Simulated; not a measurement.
# Calculated records

```
! title: The energy per atom of K2Se5 (P2_12_12_1)
! method: plane-wave PAW DFT, r2SCAN; relaxation of a reference phase for chemical potentials; PAW set soft_1
! program: unnamed code
! settings: cutoff 500 eV, 4×4×2 k-mesh, smearing width 0.01 eV, PAW set soft 1
! cost: 1 run, 12 min in all on 4 threads of Arm Neoverse V1, shared host (the runs of this entry)
! formation energy from K (bcc) and Se (trigonal (grey) selenium): -0.687 eV/atom
! volume per atom, start and end: 30.45 and 30.47 Å³
! cell vectors at the end, lengths: 6.758, 7.017, 17.994 Å
CELL_PARAMETERS angstrom
6.75811 0.00000 0.00000
0.00000 7.01676 0.00000
0.00000 0.00000 17.99409
ATOMIC_POSITIONS crystal
K 0.87397 0.08623 0.50627
K 0.37397 0.41377 0.49373
K 0.12603 0.58623 0.99373
K 0.62603 0.91377 0.00627
K 0.08740 0.76083 0.33760
K 0.58740 0.73917 0.66240
K 0.91260 0.26083 0.16240
K 0.41260 0.23917 0.83760
Se 0.46510 0.62660 0.20470
Se 0.96510 0.87340 0.79530
Se 0.53490 0.12660 0.29530
Se 0.03490 0.37340 0.70470
Se 0.25925 0.86400 0.15021
Se 0.75925 0.63600 0.84979
Se 0.74075 0.36400 0.34979
Se 0.24075 0.13600 0.65021
Se 0.92911 0.75864 0.16216
Se 0.42911 0.74136 0.83784
Se 0.07089 0.25864 0.33784
Se 0.57089 0.24136 0.66216
Se 0.07369 0.64185 0.62569
Se 0.57369 0.85815 0.37431
Se 0.92631 0.14185 0.87431
Se 0.42631 0.35815 0.12569
Se 0.89748 0.57991 0.51636
Se 0.39748 0.92009 0.48364
Se 0.10252 0.07991 0.98364
Se 0.60252 0.42009 0.01636
```

[Logs are printed without paths, hosts, clocks, repeated set-up lines and the standing remarks that a program may print on its own settings, such as how far it seeks lower states.]

[Hosts, paths, dates, database ids (printed as entryN), source tags and the programs' standing remarks are cut or masked in the printed files.]
